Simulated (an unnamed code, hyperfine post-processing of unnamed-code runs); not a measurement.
**Hyperfine shifts in NaNiO2 from spin-polarised DFT**

Aim: the shifts that the unpaired electrons of Ni give to the NMR lines of 23Na and 17O in NaNiO2 at 320 K.

Method: DFT, PBEsol+U, plane-wave PAW, default files (PAW set soft_2), collinear spin, scalar-relativistic, in the unnamed code.

## 1. Set-up

It takes space group P2_1/c (No. 14, monoclinic). Conventional cell: a = 5.402 Å, b = 3.001 Å, c = 5.007 Å, α = 90.00°, β = 106.48°, γ = 90.00°. Ni has 6 O at 1.91 to 2.12 Å nearest. Nearest to Na lie 6 O at 2.26 to 2.43 Å. Nearest to O lie 3 Ni at 1.91 to 2.12 Å and 3 Na at 2.26 to 2.43 Å. Farther neighbours and most contacts between anions are not listed.

The cell is a computed entry of the Materials Project; it need not be the form that is stable at ambient conditions. The atoms were relaxed beforehand at this level of theory at fixed cell, with all moments parallel.

## 2. All moments parallel

The hyperfine field is read from the state with all Ni moments parallel, which stands for the saturated paramagnet. A Hubbard U holds the open shell closer to the ion than the plain functional does, which changes how much spin reaches the ligands.

input.yaml reads:

```yaml
crystal:
  lattice:
    - [5.4021418201, 0.0, 0.0]
    - [0.0, 3.0008834224, 0.0]
    - [-1.4207968781, 0.0, 4.8016514219]
  atoms:
    - { symbol: Ni, position: [0.0, 0.0, 0.5], spin: 1.0 }
    - { symbol: Ni, position: [0.0, 0.5, 0.0], spin: 1.0 }
    - { symbol: Na, position: [0.5, 0.0, 0.0] }
    - { symbol: Na, position: [0.5, 0.5, 0.5] }
    - { symbol: O, position: [0.19443991, 0.9557939, 0.23761709] }
    - { symbol: O, position: [0.19443991, 0.5442061, 0.73761709] }
    - { symbol: O, position: [0.80556009, 0.0442061, 0.76238291] }
    - { symbol: O, position: [0.80556009, 0.4557939, 0.26238291] }
magnetization:
  spin_polarized: true
kpoints:
  mp_grid: { grid: [4, 7, 4] }
scf:
  lower_state_search: "off"
  occupations: { method: fermi_dirac, width: 0.02 }
hamiltonian:
  xc: pbesol
  hubbard: [{ species: Ni, l: d, u_eff: 5 }]
output:
  efg:
    contact_densities: true
    quadrupole_moments_barn: { Ni: 0.162, Na: 0.104, O: -0.02558 }
  forces: false
  write_density: true
  write_potential: true
  elf: true
  volumetric_format: npy
```

Started as:

```sh
$ dft run input.yaml --threads 4 --pin off --max-ram 8192MiB --backend cpu --events-out ev --progress --plain --runs-dir out
```

Numbers of over 12 decimals in the logs are rounded to 6 here.

The program printed:

```text
[a pick of lines, long numbers rounded; other set-up, energy and force rows are left out]
Functional definition: PBEsol
Crystal: 8 atoms, lattice volume = 77.841 Å³
Basis set: ecut = 420 eV, 1521 PW (Γ)
Symmetry: 4 space group operations
Magnetic group: BNS 14.75 (UNI 82), of the structure as read, at distance tolerance 4.3e-5 Å
k-points: 40 of 112
Functional: x = pbesol(κ = 0.804, μ = 0.123457), c = pbesol(β = 0.046)
SCF iter   1: F=—  HF=-16806.301187 eV  |F-HF|=—  |Δ(HF+E_count)|=         —  Δρ=2.12e-1 (↑1.17e-1 ↓2.12e-1)  dr2=6.17e1  dr2_m=1.92e0  M=1.013 μB ∫|m|=1.028 μB  β_m=0.30  ethr=3.10e-3  ⟨swp⟩=5.9  Hψ=13104  notcnv=0
preconditioner: auto → Kerker (q_TF=auto, 2.729 Å⁻¹)  [metal: Δε(μ)=0.004 eV  Ē_g=16.654 eV  σ=0.020 eV  W_gap=0.06  n_scr=30 (ndim 8)  ℏωp=32.1 eV  f_vac=0.000  D(μ)=7.30/eV (n_scr^D=86)]
SCF iter   2: F=—  HF=-16798.946813 eV  |F-HF|=—  |Δ(HF+E_count)|=    7.35e0  Δρ=6.63e-2 (↑5.64e-2 ↓6.63e-2)  dr2=4.04e0  dr2_m=4.88e-1  M=1.994 μB ∫|m|=2.030 μB  β_m=1.00  ethr=3.10e-3  ⟨swp⟩=3.7  Hψ=9277  notcnv=0  defer=234
SCF iter   3: F=—  HF=-16799.072032 eV  |F-HF|=—  |Δ(HF+E_count)|=   1.25e-1  Δρ=3.13e-2 (↑3.11e-2 ↓3.13e-2)  dr2=1.38e0  dr2_m=4.02e-3  M=2.000 μB ∫|m|=2.077 μB  β_m=1.00  ethr=3.10e-3  ⟨swp⟩=2.9  Hψ=7521  notcnv=0  defer=254
SCF iter   4: F=—  HF=-16799.540937 eV  |F-HF|=—  |Δ(HF+E_count)|=   4.69e-1  Δρ=1.78e-2 (↑1.78e-2 ↓1.35e-2)  dr2=4.80e-1  dr2_m=4.68e-3  M=2.000 μB ∫|m|=2.103 μB  β_m=1.00  ethr=1.77e-3  ⟨swp⟩=3.0  Hψ=7911  notcnv=0  defer=307
SCF iter   5: F=—  HF=-16799.890621 eV  |F-HF|=—  |Δ(HF+E_count)|=   3.50e-1  Δρ=3.07e-2 (↑1.82e-2 ↓3.07e-2)  dr2=1.60e0  dr2_m=4.90e-2  M=2.000 μB ∫|m|=2.149 μB  β_m=1.00  ethr=6.15e-4  ⟨swp⟩=3.0  Hψ=7517  notcnv=0  defer=317
SCF iter   6: F=—  HF=-16799.970928 eV  |F-HF|=—  |Δ(HF+E_count)|=   8.03e-2  Δρ=8.90e-3 (↑7.69e-3 ↓8.90e-3)  dr2=2.98e-1  dr2_m=7.42e-4  M=2.000 μB ∫|m|=2.155 μB  β_m=1.00  ethr=6.15e-4  ⟨swp⟩=2.4  Hψ=5656  notcnv=0  defer=334
SCF iter   7: F=—  HF=-16800.086334 eV  |F-HF|=—  |Δ(HF+E_count)|=   1.15e-1  Δρ=1.28e-2 (↑1.08e-2 ↓1.28e-2)  dr2=2.53e-1  dr2_m=2.88e-3  M=2.000 μB ∫|m|=2.148 μB  β_m=0.30  ethr=3.83e-4  ⟨swp⟩=2.5  Hψ=5637  notcnv=0  defer=338
SCF iter   8: F=—  HF=-16800.129987 eV  |F-HF|=—  |Δ(HF+E_count)|=   4.37e-2  Δρ=3.46e-3 (↑1.46e-3 ↓3.46e-3)  dr2=2.77e-2  dr2_m=1.61e-3  M=2.000 μB ∫|m|=2.172 μB  β_m=0.34  ethr=3.25e-4  ⟨swp⟩=2.3  Hψ=5609  notcnv=0  defer=339
SCF iter   9: F=—  HF=-16800.175659 eV  |F-HF|=—  |Δ(HF+E_count)|=   4.57e-2  Δρ=2.42e-3 (↑2.42e-3 ↓2.38e-3)  dr2=1.44e-2  dr2_m=2.65e-3  M=2.000 μB ∫|m|=2.183 μB  β_m=0.30  ethr=3.55e-5  ⟨swp⟩=2.0  Hψ=5375  notcnv=0  defer=339
SCF iter  10: F=—  HF=-16800.215291 eV  |F-HF|=—  |Δ(HF+E_count)|=   3.96e-2  Δρ=2.94e-3 (↑1.80e-3 ↓2.94e-3)  dr2=1.38e-2  dr2_m=3.14e-3  M=2.000 μB ∫|m|=2.207 μB  β_m=0.67  ethr=1.85e-5  ⟨swp⟩=2.0  Hψ=4525  notcnv=0  defer=339
SCF iter  11: F=—  HF=-16800.233062 eV  |F-HF|=—  |Δ(HF+E_count)|=   1.78e-2  Δρ=1.95e-3 (↑1.95e-3 ↓6.08e-4)  dr2=3.41e-3  dr2_m=5.58e-4  M=2.000 μB ∫|m|=2.262 μB  β_m=0.85  ethr=1.77e-5  ⟨swp⟩=2.4  Hψ=5962  notcnv=0  defer=339
SCF iter  12: F=—  HF=-16800.233282 eV  |F-HF|=—  |Δ(HF+E_count)|=   2.20e-4  Δρ=1.11e-3 (↑1.11e-3 ↓7.71e-4)  dr2=1.87e-3  dr2_m=1.51e-4  M=2.000 μB ∫|m|=2.287 μB  β_m=0.92  ethr=4.37e-6  ⟨swp⟩=2.4  Hψ=5825  notcnv=0  defer=339
SCF iter  13: F=—  HF=-16800.233282 eV  |F-HF|=—  |Δ(HF+E_count)|=   6.66e-7  Δρ=5.12e-4 (↑1.72e-4 ↓5.12e-4)  dr2=2.17e-4  dr2_m=2.43e-5  M=2.000 μB ∫|m|=2.306 μB  β_m=0.96  ethr=2.40e-6  ⟨swp⟩=2.0  Hψ=5388  notcnv=0  defer=339
SCF iter  14: F=—  HF=-16800.233350 eV  |F-HF|=—  |Δ(HF+E_count)|=   6.87e-5  Δρ=4.53e-4 (↑2.00e-4 ↓4.53e-4)  dr2=2.25e-4  dr2_m=1.26e-5  M=2.000 μB ∫|m|=2.312 μB  β_m=0.98  ethr=2.78e-7  ⟨swp⟩=2.5  Hψ=6311  notcnv=0  defer=339
SCF iter  15: F=—  HF=-16800.233334 eV  |F-HF|=—  |Δ(HF+E_count)|=   1.61e-5  Δρ=7.76e-5 (↑7.76e-5 ↓1.75e-5)  dr2=4.21e-6  dr2_m=1.13e-6  M=2.000 μB ∫|m|=2.317 μB  β_m=0.99  ethr=2.78e-7  ⟨swp⟩=2.1  Hψ=4889  notcnv=0  defer=339
SCF iter  16: F=—  HF=-16800.233335 eV  |F-HF|=—  |Δ(HF+E_count)|=   6.60e-7  Δρ=5.12e-5 (↑5.12e-5 ↓2.25e-5)  dr2=4.77e-6  dr2_m=2.00e-7  M=2.000 μB ∫|m|=2.318 μB  β_m=1.00  ethr=5.40e-9  ⟨swp⟩=1.7  Hψ=4636  notcnv=0  defer=339
SCF iter  17: F=—  HF=-16800.233334 eV  |F-HF|=—  |Δ(HF+E_count)|=   3.85e-7  Δρ=1.41e-5 (↑1.41e-5 ↓9.40e-6)  dr2=3.39e-7  dr2_m=4.79e-8  M=2.000 μB ∫|m|=2.319 μB  β_m=0.95  ethr=5.40e-9  ⟨swp⟩=2.2  Hψ=5593  notcnv=0  defer=339
SCF iter  18: F=-16800.233334 eV  HF=-16800.233334 eV  |F-HF|=1.19e-8  |Δ(HF+E_count)|=   3.59e-8  Δρ=4.79e-6 (↑3.18e-6 ↓4.79e-6)  dr2=3.24e-8  dr2_m=4.27e-9  M=2.000 μB ∫|m|=2.319 μB  ethr=1.28e-10  ⟨swp⟩=8.9  Hψ=14631  notcnv=0
SCF 1 converged in 18 iterations: F = -16800.233334 eV  dr2 = 3.24e-8
SCF converged after 18 iterations
Magnetization: 2.0000 μB (40.0000 up, 38.0000 down)
Absolute magnetization: 2.3347 μB (∫|ρ↑−ρ↓|, with the PAW one-centre terms)
Per-site moments (μB) at R_I (Å): [(0.930301, 0.785954), (0.930301, 0.785954), (0.00274709, 0.930743), (0.00274709, 0.930743), (0.011989, 0.785954), (0.011989, 0.785954), (0.011989, 0.785954), (0.011989, 0.785954)]
Free energy (F): -16800.233334 eV
Fermi energy:    9.627106 eV
--- PAW observables at the nuclei: V_zz in 10²¹ V/m², potentials from the cell's mean, atoms counted from 1 ---
  atom   1  Ni V_zz =    -4.746205   η = 0.0620   by run symmetry: allowed   C_q = -18.5916 MHz
            electrostatic potential = -3566.617031 V   contact ρ = 130122.571810 e/Å³   contact ρ_s (e/Å³): all electrons -0.781369, valence +2.116683
  atom   2  Ni V_zz =    -4.746205   η = 0.0620   by run symmetry: allowed   C_q = -18.5916 MHz
            electrostatic potential = -3566.617031 V   contact ρ = 130122.571810 e/Å³   contact ρ_s (e/Å³): all electrons -0.781369, valence +2.116683
  atom   3  Na V_zz =    -1.839075   η = 0.4137   by run symmetry: allowed   C_q = -4.6247 MHz
            electrostatic potential = -982.008424 V   contact ρ = 5876.841349 e/Å³   contact ρ_s (e/Å³): all electrons +0.122492, valence +0.121572
  atom   4  Na V_zz =    -1.839075   η = 0.4137   by run symmetry: allowed   C_q = -4.6247 MHz
            electrostatic potential = -982.008424 V   contact ρ = 5876.841349 e/Å³   contact ρ_s (e/Å³): all electrons +0.122492, valence +0.121572
  atom   5  O  V_zz =    -6.585178   η = 0.6369   by run symmetry: allowed   C_q = +4.0731 MHz
            electrostatic potential = -623.435097 V   contact ρ = 2144.222490 e/Å³   contact ρ_s (e/Å³): all electrons +0.793413, valence +0.801159
  atom   6  O  V_zz =    -6.585178   η = 0.6369   by run symmetry: allowed   C_q = +4.0731 MHz
            electrostatic potential = -623.435097 V   contact ρ = 2144.222490 e/Å³   contact ρ_s (e/Å³): all electrons +0.793413, valence +0.801159
  atom   7  O  V_zz =    -6.585178   η = 0.6369   by run symmetry: allowed   C_q = +4.0731 MHz
            electrostatic potential = -623.435097 V   contact ρ = 2144.222490 e/Å³   contact ρ_s (e/Å³): all electrons +0.793413, valence +0.801159
  atom   8  O  V_zz =    -6.585178   η = 0.6369   by run symmetry: allowed   C_q = +4.0731 MHz
            electrostatic potential = -623.435097 V   contact ρ = 2144.222490 e/Å³   contact ρ_s (e/Å³): all electrons +0.793413, valence +0.801159
--- Band table (eV; the first three rows and the last of 80) ---
  k-point 0 ↑: bands = ["-94.4416", "-94.4392", "-55.0602", "-55.0328", "-55.0059", "-54.9983", "-54.7870", "-54.7837", "-40.4701", "-40.4358", "-12.8065", "-12.6620", "-12.5466", "-12.5149", "-12.4684", "-12.4605", "-9.4216", "-7.8570", "-7.8226", "-7.5867", "2.3411", "2.6592", "2.8719", "3.2993", "3.7620", "4.2916", "4.6558", "5.0361", "5.1354", "5.4122", "5.6135", "6.4339", "6.5603", "6.8860", "6.9102", "7.9050", "8.1090", "8.1534", "9.3749", "9.4177", "10.2770", "10.7582", "13.6097", "17.2531", "17.4195", "19.1759", "19.6786", "19.8465"]
  k-point 1 ↑: bands = ["-94.4412", "-94.4395", "-55.0562", "-55.0368", "-55.0048", "-54.9995", "-54.7865", "-54.7842", "-40.4651", "-40.4408", "-12.7602", "-12.6416", "-12.5365", "-12.5363", "-12.5158", "-12.4811", "-9.2226", "-8.1568", "-7.7477", "-7.6140", "2.7535", "2.8967", "2.9614", "3.2446", "3.7660", "4.1522", "4.2798", "4.9046", "4.9696", "5.0070", "6.1853", "6.3218", "6.6881", "7.0569", "7.2163", "7.6583", "8.0369", "8.1374", "9.2275", "9.2387", "10.1903", "10.4142", "14.3718", "16.7574", "18.0046", "19.5727", "19.8632", "19.9711"]
  k-point 2 ↑: bands = ["-94.4402", "-94.4402", "-55.0465", "-55.0465", "-55.0021", "-55.0021", "-54.7854", "-54.7854", "-40.4529", "-40.4529", "-12.6441", "-12.6441", "-12.5887", "-12.5887", "-12.5091", "-12.5091", "-8.7180", "-8.7180", "-7.6783", "-7.6783", "3.0665", "3.0665", "3.5027", "3.5027", "3.6209", "3.6209", "4.4032", "4.4032", "4.7232", "4.7232", "6.2534", "6.2534", "7.1431", "7.1431", "7.6325", "7.6325", "7.9365", "7.9365", "9.0165", "9.0165", "10.1162", "10.1162", "15.7273", "15.7273", "18.9751", "18.9751", "20.3360", "20.3360"]
  k-point 39 ↓: bands = ["-93.2157", "-93.2157", "-54.0261", "-54.0261", "-53.9911", "-53.9911", "-53.2412", "-53.2412", "-40.4381", "-40.4381", "-12.7842", "-12.7842", "-12.5323", "-12.5323", "-12.5078", "-12.5078", "-7.9413", "-7.9413", "-7.7254", "-7.7254", "2.6512", "2.6512", "4.5150", "4.5150", "4.7080", "4.7080", "5.4547", "5.4547", "6.2716", "6.2716", "6.6780", "6.6780", "6.8871", "6.8871", "7.2841", "7.2841", "7.7215", "7.7215", "11.5444", "11.5444", "12.0159", "12.0159", "17.1848", "17.1848", "19.3875", "19.3875", "20.0654", "20.0654"]
Occupation matrices written to <dir>
```

The job ended after 18 s (4 threads of Arm Neoverse N1, shared host; peak memory 0.64 GiB; 63 s of CPU time).

The cell holds 2.00 μB on 2 Ni, so S = 0.50. The contact field is B = (2μ₀/3) μB ρ_s, 7.769 T for 1 e/Å³, and A_iso = γB/(2πS) sums over all ions. The valence part leaves out the polarisation of the shells that the files keep in the core (H has none; for Li and Na most or all inner electrons count as valence):

```
site  atom  atoms in cell                                                        links to Ni  field (T)  valence part (T)  A_iso (MHz)
  Na     3              2  12 Ni through links of 86 to 94° (8), 96° (4) and 164 to 170° (6)      0.952             0.945         21.4
   O     5              4                                   bonded to 3 Ni at 1.91 to 2.12 Å       6.16              6.22        -71.2
```

Spin density in the ac plane at fractional y = 0.000, with atoms of Ni and Na and O within 0.2 Å of it.

Ten even steps from '_' (-0.1 e/Å³) to '@' (2.7 e/Å³), each cell a mean:
```
______________________________
______________________________
______________________________
______________________________
______________________________
**..________________________--
@@::________________________**
..__________________________..
______________________________
______________________________
______________________________
______________________________
______________________________
```
Columns run along a (5.4 Å), rows up along c (5.0 Å). Atoms in or near the plane, at fractional coordinates: Ni at (0.00, 0.50), Na at (0.50, 0.00), O at (0.19, 0.24), O at (0.81, 0.76).

## 3. Spin flips

Above the ordering point the moments are not free: their couplings set the Weiss constant, which scales every shift. Reversing one ion measures these couplings, and shows at once how much of each shift that ion sends.

input.yaml: that of step 2 with these lines changed.

```diff
@@ -6,4 +6,4 @@
   atoms:
-    - { symbol: Ni, position: [0.0, 0.0, 0.5], spin: 1.0 }
-    - { symbol: Ni, position: [0.0, 0.5, 0.0], spin: 1.0 }
+    - { symbol: Ni, position: [0.0, 0.0, 0.5], spin: -0.9 }
+    - { symbol: Ni, position: [0.0, 0.5, 0.0], spin: 0.9 }
     - { symbol: Na, position: [0.5, 0.0, 0.0] }
@@ -29,5 +29 @@
   forces: false
-  write_density: true
-  write_potential: true
-  elf: true
-  volumetric_format: npy
```

The program printed:

```text
[a pick of lines, long numbers rounded; other set-up, energy and force rows are left out]
[...]
atom   1  Ni V_zz =    -4.954716   η = 0.0426   by run symmetry: allowed   C_q = -19.4083 MHz
[...]
atom   2  Ni V_zz =    -4.954662   η = 0.0426   by run symmetry: allowed   C_q = -19.4081 MHz
[...]
atom   3  Na V_zz =    -1.859713   η = 0.4011   by run symmetry: allowed   C_q = -4.6766 MHz
[...]
atom   4  Na V_zz =    -1.859712   η = 0.4011   by run symmetry: allowed   C_q = -4.6766 MHz
[...]
atom   5  O  V_zz =    -6.586399   η = 0.5820   by run symmetry: allowed   C_q = +4.0738 MHz
[...]
atom   6  O  V_zz =    -6.586425   η = 0.5820   by run symmetry: allowed   C_q = +4.0738 MHz
[...]
atom   7  O  V_zz =    -6.586399   η = 0.5820   by run symmetry: allowed   C_q = +4.0738 MHz
[...]
atom   8  O  V_zz =    -6.586425   η = 0.5820   by run symmetry: allowed   C_q = +4.0738 MHz
[...]
Occupation matrices written to <dir>
```

Run time: 26 s. Hardware: 4 threads; peak memory 0.72 GiB.

The parallel state has -16800.2333 eV at zero smearing. Each flip reverses one ion with all its periodic images. It gives an energy and, by half the change of the contact field, the share of that set of ions in each shift at 320 K (ppm; atoms of one site can get unlike shares):

```csv
atom reversed,energy (eV),change (meV),Na,O
Ni1,-16800.2260,7.3,28 / 1970,2360 / 10600
```

In mean-field theory Θ = ΔE (S + 1) / (6 S k_B): Θ = 42 K. Couplings between an ion and its own images are missing, and in this cell images lie no farther than 1.2 times the shortest distance between magnetic ions, so couplings that may matter are lost and this Θ is not relied on. Θ = 0 is used for the shifts.

## 4. Other levels of theory

Spin transfer to the ligands hangs on how far the functional delocalises the open shell, so other levels show how much the fields depend on it.

Contact fields (T) with all moments parallel; times on 4 threads of Arm Neoverse N1, shared host. PBE0 ran on a 3×5×3 mesh, against 4×7×4 for the first row. Each level takes the cutoff that its files ask for.

```
            level  moment (μB)  time     Na     O
PBEsol +U Ni 5 eV         2.00  18 s  0.952  6.16
r2SCAN +U Ni 1 eV         2.00  46 s  0.855  6.66
   LDA +U Ni 5 eV         2.00  15 s  0.964  6.11
             PBE0         2.00  95 s  0.574  6.04
```

## 5. Shifts at temperature

The shift is δ = B · g μB (S + 1) / (3 k_B (T − Θ)) with g = 2; at 320 K and Θ = 0 K one tesla gives 2099 ppm. The anisotropy is a sum over point dipoles on the Ni ions, scaled alike; on atoms bound to Ni, spin in their own p shell adds an anisotropy that this leaves out.

```csv
site,nucleus,δ_iso (ppm),with the calculated Θ,reduced anisotropy (ppm),asymmetry
Na,23Na,2000,2300,379,0.02
O,17O,12900,14900,-254,0.87
```

The reduced anisotropy is δ_zz − δ_iso, with zz the principal value farthest from δ_iso. The Weiss constant adds its own doubt: exchange couplings from semilocal functionals with a U can miss even their sign, and a Θ lower by 100 K would lower every shift by 24 %.

## 6. A run that failed

One trial run was spoilt on purpose (a moment without spin polarisation).

input.yaml: that of step 3 with these lines changed.

```diff
@@ -6,4 +6,4 @@
   atoms:
-    - { symbol: Ni, position: [0.0, 0.0, 0.5], spin: -0.9 }
-    - { symbol: Ni, position: [0.0, 0.5, 0.0], spin: 0.9 }
+    - { symbol: Ni, position: [0.0, 0.0, 0.5], spin: 2.0 }
+    - { symbol: Ni, position: [0.0, 0.5, 0.0], spin: 1.0 }
     - { symbol: Na, position: [0.5, 0.0, 0.0] }
@@ -14,4 +14,2 @@
     - { symbol: O, position: [0.80556009, 0.4557939, 0.26238291] }
-magnetization:
-  spin_polarized: true
 kpoints:
@@ -21,2 +19,3 @@
   occupations: { method: fermi_dirac, width: 0.02 }
+  max_iter: 100
 hamiltonian:
@@ -28,2 +27,2 @@
     quadrupole_moments_barn: { Ni: 0.162, Na: 0.104, O: -0.02558 }
-  forces: false
+  forces: true
```

The program printed:

```text
Error: inconsistent input (magnetization.spin_polarized): false but per-atom `spin:`, `per_species`, `initial_magnetization`, `magnetic_field`, or `spin_locking` is set
```

Wall time 0.03 s (4 threads); peak memory 0.031 GiB.

The program refused it. It gives no fields.

## 7. Summary of results

| Property | Result |
| --- | --- |
| spin of Ni | 0.50 |
| Weiss constant, mean field (rough, not used) | 42 K |
| 23Na contact shift at 320 K, Θ = 0 K | 2000 ppm |
| 17O contact shift at 320 K, Θ = 0 K | 12900 ppm |

In words: At 320 K the Ni moments shift 23Na on Na by 2000 ppm and 17O on O by 12900 ppm, scaled with a pure Curie law. No measured Weiss constant is at hand, and the one from single flips is too rough to scale with, so the shifts are given for a pure Curie law; each 30 K of Θ would move them by about 9 %. The flip reverses only 4 of the 6 nearest couplings; if all are alike and farther ones are small, Θ would be near 64 K, and at 320 K every shift would be 1.25 times the value at Θ = 0. The calculated Θ of 42 K would multiply them by 1.15. Over the levels shown that keep the moment, the field at Na runs from 0.574 T (PBE0) to 0.964 T (LDA +U Ni 5 eV). 1 further run of this session (trial settings, or flips that did not finish) is not shown. All this holds only well above the ordering temperature and the strongest exchange, neither of which is computed. The orbital (chemical) shift and the pseudocontact shift from g anisotropy are not included. For anions bound to the magnetic ion the point-dipole anisotropy lacks the spin in their own p orbitals, and their lines are broad and relax fast. The dipole sum is for a spherical crystallite; bulk susceptibility, which broadens real lines, and quadrupolar couplings are left out.

[Logs are printed without paths, hosts, clocks, repeated set-up lines and the standing remarks that a program may print on its own settings, such as how far it seeks lower states.]

[Hosts, paths, dates, database ids (printed as entryN), source tags and the programs' standing remarks are cut or masked in the printed files.]
